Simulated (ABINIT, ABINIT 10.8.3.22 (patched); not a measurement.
# KBr (Pm-3m): changed settings of a GW run in ABINIT

Aim: change inputs of a GW run on KBr (Pm-3m) and see what moves.

Method: LDA and many-body steps on it, plane waves, in ABINIT 10.8.3.22 (patched build).

## (1) Set-up

The structure is cubic, space group Pm-3m (No. 221). Conventional cell: a = 4.043 Å, b = 4.043 Å, c = 4.043 Å, α = 90.00°, β = 90.00°, γ = 90.00°. K has 8 Br at 3.50 Å nearest. Br has 8 K at 3.50 Å nearest. Farther neighbours and most contacts between anions are not listed.

As a file:

```cif
data_structure
_symmetry_space_group_name_H-M 'P 1'
_symmetry_Int_Tables_number 1
_cell_length_a 4.0435
_cell_length_b 4.0435
_cell_length_c 4.0435
_cell_angle_alpha 90.000
_cell_angle_beta 90.000
_cell_angle_gamma 90.000
_cell_volume 66.11
loop_
_atom_site_label
_atom_site_type_symbol
_atom_site_fract_x
_atom_site_fract_y
_atom_site_fract_z
_atom_site_occupancy
K1 K 0.00000 0.00000 0.00000 1
Br2 Br 0.50000 0.50000 0.50000 1
```

The cell and positions are those that the Materials Project relaxed with its own functionals (PBE, PBE+U or r2SCAN), kept fixed. This is not the form that KBr usually takes at ambient conditions.

## (2) Screening, 2×2×2 mesh, 30 bands, screening to 87.1 eV

This step: ABINIT 10.8.3.22 (patched build); RPA screening on LDA, plane waves, norm-conserving pseudopotentials.

The RPA dielectric matrix is built and inverted for each q.

run.abi

```
acell 3*1.0 Angstrom
rprim 
  4.043499000000 0.000000000000 0.000000000000
  0.000000000000 4.043499000000 0.000000000000
  0.000000000000 0.000000000000 4.043499000000
ntypat 2
znucl 19 35
natom 2
typat 1 2
xred 
  0.000000000000 0.000000000000 0.000000000000
  0.500000000000 0.500000000000 0.500000000000
pp_dirpath "pseudos"
pseudos "K.upf, Br.upf"
ecut 32
ngkpt 2 2 2
nshiftk 1
shiftk 0 0 0
kptopt 1
chksymbreak 0
istwfk *1
occopt 1
irdwfk 1
optdriver 3
nband 30
ecuteps 3.2
inclvkb 2
awtr 1
symchi 1
indata_prefix "in"
outdata_prefix "out"
tmpdata_prefix "tmp"
```

Started as:

```
> abinit run.abi > log
```

The program printed:

```text
.Version 10.8.3.22 of ABINIT. v10.8.2 released Aug 2026.

 Symmetries : space group Pm -3 m (#221); Bravais cP (primitive cubic)
[... echo of the input left out ...]
== DATASET  1 ==================================================================
-   mpi_nproc: 1, omp_nthreads: -1 (-1 if OMP is not activated)

--- !DatasetInfo
iteration_state: {dtset: 1, }
dimensions: {natom: 2, nkpt: 4, mband: 30, nsppol: 1, nspinor: 1, nspden: 1, mpw: 3900, }
cutoff_energies: {ecut:  32.0, pawecutdg:  -1.0, }
electrons: {nelect:   1.60000000E+01, charge:   0.00000000E+00, occopt:   1.00000000E+00, tsmear:   1.00000000E-02, }

 SCREENING: Calculation of the susceptibility and dielectric matrices

 Based on a program developped by R.W. Godby, V. Olevano, G. Onida, and L. Reining.
 Incorporated in ABINIT by V. Olevano, G.-M. Rignanese, and M. Torrent.
.Using double precision arithmetic ; gwpc =  8

[... cell and pseudopotentials left out ...]
--------------------------------------------------------------------------------

 ==== K-mesh for the wavefunctions ====
 Number of points in the irreducible wedge :     4
[... list of points left out ...]
 Together with 48 symmetry operations and time-reversal symmetry
 yields     8 points in the full Brillouin Zone.

 ==== Q-mesh for the screening function ====
 Number of points in the irreducible wedge :     4
[... list of points left out ...]
 Together with 48 symmetry operations and time-reversal symmetry
 yields     8 points in the full Brillouin Zone.

 setmesh: FFT mesh size selected  =    25x   25x   25
          total number of points  =        15625

 vcoul_init : cutoff-mode = AUXILIARY_FUNCTION
 q-points for optical limit:   1
     1)      0.000010    0.000020    0.000030

- screening: taking advantage of time-reversal symmetry
- Maximum band index for partially occupied states nbvw = 8
- Remaining bands to be divided among processors   nbcw = 22
- Number of bands treated by each node ~22

 Number of electrons calculated from density =   16.0000; Expected =   16.0000
 average of density, n =  0.035863
 r_s =    1.8811
 omega_plasma =   18.2676 [eV]

 calculating chi0 at frequencies [eV] :
  1    0.000000E+00    0.000000E+00
  2    0.000000E+00    1.826759E+01

--------------------------------------------------------------------------------
  q-point number  1        q = ( 0.000000, 0.000000, 0.000000) [r.l.u.]
--------------------------------------------------------------------------------
[... chi0 elements left out ...]
 For q-point:  0.000010 0.000020 0.000030
  dielectric constant =   3.5979
  dielectric constant without local fields =   4.2401

  Average fulfillment of the sum rule on Im[epsilon] for q-point    1 :     43.00  [%]
[... wings left out ...]
  q-point number  2        q = ( 0.500000, 0.000000, 0.000000) [r.l.u.]
--------------------------------------------------------------------------------
[... chi0 elements left out ...]
  Average fulfillment of the sum rule on Im[epsilon] for q-point    2 :     59.99  [%]

 [... 2 further q-points ...]
```

Run time: 2.7 s. Hardware: 1 MPI rank of Arm Neoverse V2, shared host; peak memory 0.11 GiB.

Numbers from this step:

```yaml
eps_infinity_with_local_fields_on_this_mesh_along_the_program_s_q_direction: 3.598
the_same_without_local_fields: 4.240
plasma_frequency: 18.27 eV
plane_waves_in_the_screening_matrix: 123
```

Local fields lower ε∞ by 15 %. On a Γ-centred mesh this coarse the value itself is usually too large, while a short band sum pulls it down.

## (3) Base

The self-energy is evaluated for the states that the input lists, and the levels follow from it, in one-shot runs by the linearised quasiparticle equation.

This step: G0W0 on LDA, plane waves, norm-conserving pseudopotentials.

Edit run.abi of step 2 so:

```diff
@@ -23,8 +23,17 @@
 irdwfk 1
-optdriver 3
+optdriver 4
 nband 30
+gwcalctyp 0
+ecutsigx 32
+symsigma 1
+nkptgw 2
+kptgw 
+  0.5000000000 0.5000000000 0.0000000000
+  0.0000000000 0.0000000000 0.0000000000
+bdgw 
+  6 10
+  6 11
 ecuteps 3.2
-inclvkb 2
-awtr 1
-symchi 1
+irdscr 1
+ppmodel 1
 indata_prefix "in"
```

Started as:

```
> abinit run.abi > log
```

The program printed:

```text
.Version 10.8.3.22 of ABINIT. v10.8.2 released Aug 2026.

 Symmetries : space group Pm -3 m (#221); Bravais cP (primitive cubic)
[... echo of the input left out ...]
== DATASET  1 ==================================================================
-   mpi_nproc: 1, omp_nthreads: -1 (-1 if OMP is not activated)

--- !DatasetInfo
iteration_state: {dtset: 1, }
dimensions: {natom: 2, nkpt: 4, mband: 30, nsppol: 1, nspinor: 1, nspden: 1, mpw: 3900, }
cutoff_energies: {ecut:  32.0, pawecutdg:  -1.0, }
electrons: {nelect:   1.60000000E+01, charge:   0.00000000E+00, occopt:   1.00000000E+00, tsmear:   1.00000000E-02, }

 SIGMA: Calculation of the GW corrections

 Based on a program developped by R.W. Godby, V. Olevano, G. Onida, and L. Reining.
 Incorporated in ABINIT by V. Olevano, G.-M. Rignanese, and M. Torrent.
.Using double precision arithmetic ; gwpc =  8

[... cell and pseudopotentials left out ...]
--------------------------------------------------------------------------------

 ==== K-mesh for the wavefunctions ====
 Number of points in the irreducible wedge :     4
[... list of points left out ...]
 Together with 48 symmetry operations and time-reversal symmetry
 yields     8 points in the full Brillouin Zone.

 ==== Q-mesh for screening function ====
 Number of points in the irreducible wedge :     4
[... list of points left out ...]
 Together with 48 symmetry operations and time-reversal symmetry
 yields     8 points in the full Brillouin Zone.

 vcoul_init : cutoff-mode = AUXILIARY_FUNCTION
 q-points for optical limit:   1
     1)      0.000010    0.000020    0.000030
 setmesh: FFT mesh size selected  =    40x   40x   40
          total number of points  =        64000

 Number of electrons calculated from density =   16.0000; Expected =   16.0000
 average of density, n =  0.035863
 r_s =    1.8811
 omega_plasma =   18.2676 [eV]

 === KS Band Gaps ===
  >>>> For spin  1
   Minimum direct gap =   3.7415 [eV], located at k-point      :   0.0000  0.0000  0.0000
   Fundamental gap    =   3.4734 [eV], Top of valence bands at :   0.5000  0.5000  0.0000
                                       Bottom of conduction at :   0.0000  0.0000  0.0000
 SIGMA fundamental parameters:
 PLASMON POLE MODEL  1
 number of plane-waves for SigmaX                 3887
 number of plane-waves for SigmaC and W            123
 number of plane-waves for wavefunctions          3887
 number of bands                                    30
 number of independent spin polarizations            1
 number of spinorial components                      1
 number of k-points in IBZ                           4
 number of q-points in IBZ                           4
 number of symmetry operations                      48
 number of k-points in BZ                            8
 number of q-points in BZ                            8
 number of frequencies for dSigma/dE                 9
 frequency step for dSigma/dE [eV]                0.25
 number of omega for Sigma on real axis              0
 max omega for Sigma on real axis  [eV]           0.00
 zcut for avoiding poles [eV]                     0.10

 EPSILON^-1 parameters (SCR file):
 dimension of the eps^-1 matrix on file            123
 dimension of the eps^-1 matrix used               123
 number of plane-waves for wavefunctions          3887
 number of bands                                    30
 number of q-points in IBZ                           4
 number of frequencies                               2
 number of real frequencies                          1
 number of imag frequencies                          1

 matrix elements of self-energy operator (all in [eV])

 Perturbative Calculation

--- !SelfEnergy_ee
iteration_state: {dtset: 1, }
kpoint     : [   0.500,    0.500,    0.000, ]
spin       : 1
KS_gap     :    4.912
QP_gap     :    7.324
Delta_QP_KS:    2.412
data: !SigmaeeData |
     Band     E0 <VxcDFT>   SigX SigC(E0)      Z dSigC/dE  Sig(E)    E-E0       E
        6  -0.485 -11.786 -15.596   2.578   0.793  -0.262 -12.762  -0.976  -1.461
        7  -0.485 -11.786 -15.596   2.578   0.793  -0.262 -12.762  -0.976  -1.461
        8   0.934 -12.877 -16.623   2.787   0.815  -0.227 -13.659  -0.782   0.152
        9   5.846  -7.855  -3.158  -2.783   0.852  -0.174  -6.225   1.630   7.476
       10   7.173  -9.021  -3.831  -2.733   0.850  -0.176  -6.932   2.089   9.263

--- !SelfEnergy_ee
iteration_state: {dtset: 1, }
kpoint     : [   0.000,    0.000,    0.000, ]
spin       : 1
KS_gap     :    3.741
QP_gap     :    6.048
Delta_QP_KS:    2.306
data: !SigmaeeData |
     Band     E0 <VxcDFT>   SigX SigC(E0)      Z dSigC/dE  Sig(E)    E-E0       E
        6   0.666 -12.659 -16.413   2.738   0.815  -0.227 -13.487  -0.828  -0.162
        7   0.666 -12.659 -16.413   2.738   0.815  -0.227 -13.487  -0.828  -0.162
        8   0.666 -12.659 -16.413   2.738   0.815  -0.227 -13.487  -0.828  -0.162
        9   4.407  -7.880  -3.262  -2.880   0.851  -0.176  -6.402   1.478   5.886
       10   6.528  -8.328  -3.363  -2.726   0.851  -0.174  -6.422   1.906   8.434
       11   6.528  -8.328  -3.363  -2.726   0.851  -0.174  -6.422   1.906   8.434

== END DATASET(S) ==============================================================
================================================================================

 -outvars: echo values of variables after computation  --------
           etotal      0.0000000000E+00
            nband          30
             nkpt           4
          spgroup         221
 [... the other variables as echoed above ...]

 Calculation completed.
```

Run time: 3 s. Hardware: 1 MPI rank; peak memory 0.14 GiB.

Numbers from this step:

* G0W0 gap on the points computed: 5.734 eV
* starting gap on the mesh: 3.473 eV
* k of the valence top: 0.5, 0.5, 0
* k of the conduction bottom: 0, 0, 0
* Z at the valence top: 0.815
* Z at the conduction bottom: 0.851
* least direct G0W0 gap on the computed points: 6.048 eV

The gap on the mesh goes from 3.47 eV to 5.73 eV, a correction of +2.26 eV.

## (4) Fewer bands in the self-energy

Edit run.abi of step 3 so:

```diff
@@ -24,3 +24,3 @@
 optdriver 4
-nband 30
+nband 14
 gwcalctyp 0
```

Started as:

```
> abinit run.abi > log
```

The program printed:

```text
.Version 10.8.3.22 of ABINIT. v10.8.2 released Aug 2026.

 Symmetries : space group Pm -3 m (#221); Bravais cP (primitive cubic)
[... echo of the input left out ...]
== DATASET  1 ==================================================================
-   mpi_nproc: 1, omp_nthreads: -1 (-1 if OMP is not activated)

--- !DatasetInfo
iteration_state: {dtset: 1, }
dimensions: {natom: 2, nkpt: 4, mband: 14, nsppol: 1, nspinor: 1, nspden: 1, mpw: 3900, }
cutoff_energies: {ecut:  32.0, pawecutdg:  -1.0, }
electrons: {nelect:   1.60000000E+01, charge:   0.00000000E+00, occopt:   1.00000000E+00, tsmear:   1.00000000E-02, }

 SIGMA: Calculation of the GW corrections

 Based on a program developped by R.W. Godby, V. Olevano, G. Onida, and L. Reining.
 Incorporated in ABINIT by V. Olevano, G.-M. Rignanese, and M. Torrent.
.Using double precision arithmetic ; gwpc =  8

[... cell and pseudopotentials left out ...]
--------------------------------------------------------------------------------

 ==== K-mesh for the wavefunctions ====
 Number of points in the irreducible wedge :     4
[... list of points left out ...]
 Together with 48 symmetry operations and time-reversal symmetry
 yields     8 points in the full Brillouin Zone.

 ==== Q-mesh for screening function ====
 Number of points in the irreducible wedge :     4
[... list of points left out ...]
 Together with 48 symmetry operations and time-reversal symmetry
 yields     8 points in the full Brillouin Zone.

 vcoul_init : cutoff-mode = AUXILIARY_FUNCTION
 q-points for optical limit:   1
     1)      0.000010    0.000020    0.000030
 setmesh: FFT mesh size selected  =    40x   40x   40
          total number of points  =        64000

 Number of electrons calculated from density =   16.0000; Expected =   16.0000
[...]
number of omega for Sigma on real axis              0
 max omega for Sigma on real axis  [eV]           0.00
 zcut for avoiding poles [eV]                     0.10

 EPSILON^-1 parameters (SCR file):
 dimension of the eps^-1 matrix on file            123
 dimension of the eps^-1 matrix used               123
 number of plane-waves for wavefunctions          3887
 number of bands                                    30
 number of q-points in IBZ                           4
 number of frequencies                               2
 number of real frequencies                          1
 number of imag frequencies                          1

 matrix elements of self-energy operator (all in [eV])

 Perturbative Calculation

--- !SelfEnergy_ee
iteration_state: {dtset: 1, }
kpoint     : [   0.500,    0.500,    0.000, ]
spin       : 1
KS_gap     :    4.912
QP_gap     :    7.374
Delta_QP_KS:    2.461
data: !SigmaeeData |
     Band     E0 <VxcDFT>   SigX SigC(E0)      Z dSigC/dE  Sig(E)    E-E0       E
        6  -0.485 -11.786 -15.596   3.195   0.803  -0.246 -12.279  -0.493  -0.979
        7  -0.485 -11.786 -15.596   3.195   0.803  -0.246 -12.279  -0.493  -0.979
        8   0.934 -12.877 -16.623   3.505   0.827  -0.208 -13.076  -0.200   0.734
[...]
--- !SelfEnergy_ee
iteration_state: {dtset: 1, }
kpoint     : [   0.000,    0.000,    0.000, ]
spin       : 1
KS_gap     :    3.741
QP_gap     :    5.872
Delta_QP_KS:    2.130
data: !SigmaeeData |
     Band     E0 <VxcDFT>   SigX SigC(E0)      Z dSigC/dE  Sig(E)    E-E0       E
[...]
10   6.528  -8.328  -3.363  -2.030   0.869  -0.151  -5.777   2.551   9.078
       11   6.528  -8.328  -3.363  -2.030   0.869  -0.151  -5.777   2.551   9.078

== END DATASET(S) ==============================================================
================================================================================

 -outvars: echo values of variables after computation  --------
           etotal      0.0000000000E+00
            nband          14
             nkpt           4
          spgroup         221
 [... the other variables as echoed above ...]

 Calculation completed.
```

Wall time 2.4 s (1 MPI rank); peak memory 0.13 GiB.

This step gave:

```
G0W0 gap on the points computed              : 5.566 eV
starting gap on the mesh                     : 3.473 eV
k of the valence top                         : 0.5, 0.5, 0
k of the conduction bottom                   : 0, 0, 0
Z at the valence top                         : 0.827
Z at the conduction bottom                   : 0.861
least direct G0W0 gap on the computed points : 5.871 eV
```

## (5) Smaller part of the screening matrix

Edit run.abi of step 4 so:

```diff
@@ -24,3 +24,3 @@
 optdriver 4
-nband 14
+nband 30
 gwcalctyp 0
@@ -35,3 +35,3 @@
   6 11
-ecuteps 3.2
+ecuteps 1.6
 irdscr 1
```

Started as:

```
> abinit run.abi > log
```

The program printed:

```text
.Version 10.8.3.22 of ABINIT. v10.8.2 released Aug 2026.

 Symmetries : space group Pm -3 m (#221); Bravais cP (primitive cubic)
[... echo of the input left out ...]
== DATASET  1 ==================================================================
-   mpi_nproc: 1, omp_nthreads: -1 (-1 if OMP is not activated)

--- !DatasetInfo
iteration_state: {dtset: 1, }
dimensions: {natom: 2, nkpt: 4, mband: 30, nsppol: 1, nspinor: 1, nspden: 1, mpw: 3900, }
cutoff_energies: {ecut:  32.0, pawecutdg:  -1.0, }
electrons: {nelect:   1.60000000E+01, charge:   0.00000000E+00, occopt:   1.00000000E+00, tsmear:   1.00000000E-02, }

 SIGMA: Calculation of the GW corrections

 Based on a program developped by R.W. Godby, V. Olevano, G. Onida, and L. Reining.
 Incorporated in ABINIT by V. Olevano, G.-M. Rignanese, and M. Torrent.
.Using double precision arithmetic ; gwpc =  8

[... cell and pseudopotentials left out ...]
--------------------------------------------------------------------------------

 ==== K-mesh for the wavefunctions ====
 Number of points in the irreducible wedge :     4
[... list of points left out ...]
 Together with 48 symmetry operations and time-reversal symmetry
 yields     8 points in the full Brillouin Zone.

 ==== Q-mesh for screening function ====
 Number of points in the irreducible wedge :     4
[... list of points left out ...]
 Together with 48 symmetry operations and time-reversal symmetry
 yields     8 points in the full Brillouin Zone.

 vcoul_init : cutoff-mode = AUXILIARY_FUNCTION
 q-points for optical limit:   1
     1)      0.000010    0.000020    0.000030
 setmesh: FFT mesh size selected  =    40x   40x   40
          total number of points  =        64000

 Number of electrons calculated from density =   16.0000; Expected =   16.0000
[...]
number of omega for Sigma on real axis              0
 max omega for Sigma on real axis  [eV]           0.00
 zcut for avoiding poles [eV]                     0.10

 EPSILON^-1 parameters (SCR file):
 dimension of the eps^-1 matrix on file            123
 dimension of the eps^-1 matrix used                33
 number of plane-waves for wavefunctions          3887
 number of bands                                    30
 number of q-points in IBZ                           4
 number of frequencies                               2
 number of real frequencies                          1
 number of imag frequencies                          1

 matrix elements of self-energy operator (all in [eV])

 Perturbative Calculation

--- !SelfEnergy_ee
iteration_state: {dtset: 1, }
kpoint     : [   0.500,    0.500,    0.000, ]
spin       : 1
KS_gap     :    4.912
QP_gap     :    7.324
Delta_QP_KS:    2.412
data: !SigmaeeData |
     Band     E0 <VxcDFT>   SigX SigC(E0)      Z dSigC/dE  Sig(E)    E-E0       E
        6  -0.485 -11.786 -15.596   2.473   0.800  -0.250 -12.856  -1.070  -1.555
        7  -0.485 -11.786 -15.596   2.473   0.800  -0.250 -12.856  -1.070  -1.555
        8   0.934 -12.877 -16.623   2.705   0.824  -0.213 -13.735  -0.858   0.076
[...]
--- !SelfEnergy_ee
iteration_state: {dtset: 1, }
kpoint     : [   0.000,    0.000,    0.000, ]
spin       : 1
KS_gap     :    3.741
QP_gap     :    6.061
Delta_QP_KS:    2.320
data: !SigmaeeData |
     Band     E0 <VxcDFT>   SigX SigC(E0)      Z dSigC/dE  Sig(E)    E-E0       E
[...]
10   6.528  -8.328  -3.363  -2.836   0.853  -0.173  -6.512   1.816   8.343
       11   6.528  -8.328  -3.363  -2.836   0.853  -0.173  -6.512   1.816   8.343

== END DATASET(S) ==============================================================
================================================================================

 -outvars: echo values of variables after computation  --------
           etotal      0.0000000000E+00
            nband          30
             nkpt           4
          spgroup         221
 [... the other variables as echoed above ...]

 Calculation completed.
```

Run time: 2.1 s. Hardware: 1 MPI rank; peak memory 0.13 GiB.

Numbers from this step:

| Property | Result |
| --- | --- |
| G0W0 gap on the points computed | 5.74 eV |
| starting gap on the mesh | 3.473 eV |
| k of the valence top | 0.5, 0.5, 0 |
| k of the conduction bottom | 0, 0, 0 |
| Z at the valence top | 0.824 |
| Z at the conduction bottom | 0.852 |
| least direct G0W0 gap on the computed points | 6.061 eV |

(Continued in part 2 of 2.)

[Paths, hosts, dates, memory and timing lines, banners, echoed tables and standing remarks are left out of the program output.]

[Logs are printed without paths, hosts, clocks, repeated set-up lines and the standing remarks that a program may print on its own settings, such as how far it seeks lower states.]

[Runs of the session that timed out or met a known fault of the program may be left out.]

[Hosts, paths, dates, database ids (printed as entryN), source tags and the programs' standing remarks are cut or masked in the printed files.]

[G0W0 gaps are taken among the corrected bands and points alone; a level outside them can change the order at an edge.]

[Where the unnamed code stands beside ABINIT at settings called matched, ABINIT's density can come from a denser mesh and the files from another edition; pairs whose starting gaps differed by over 0.03 eV were left out, so agreement reads better than it is.]
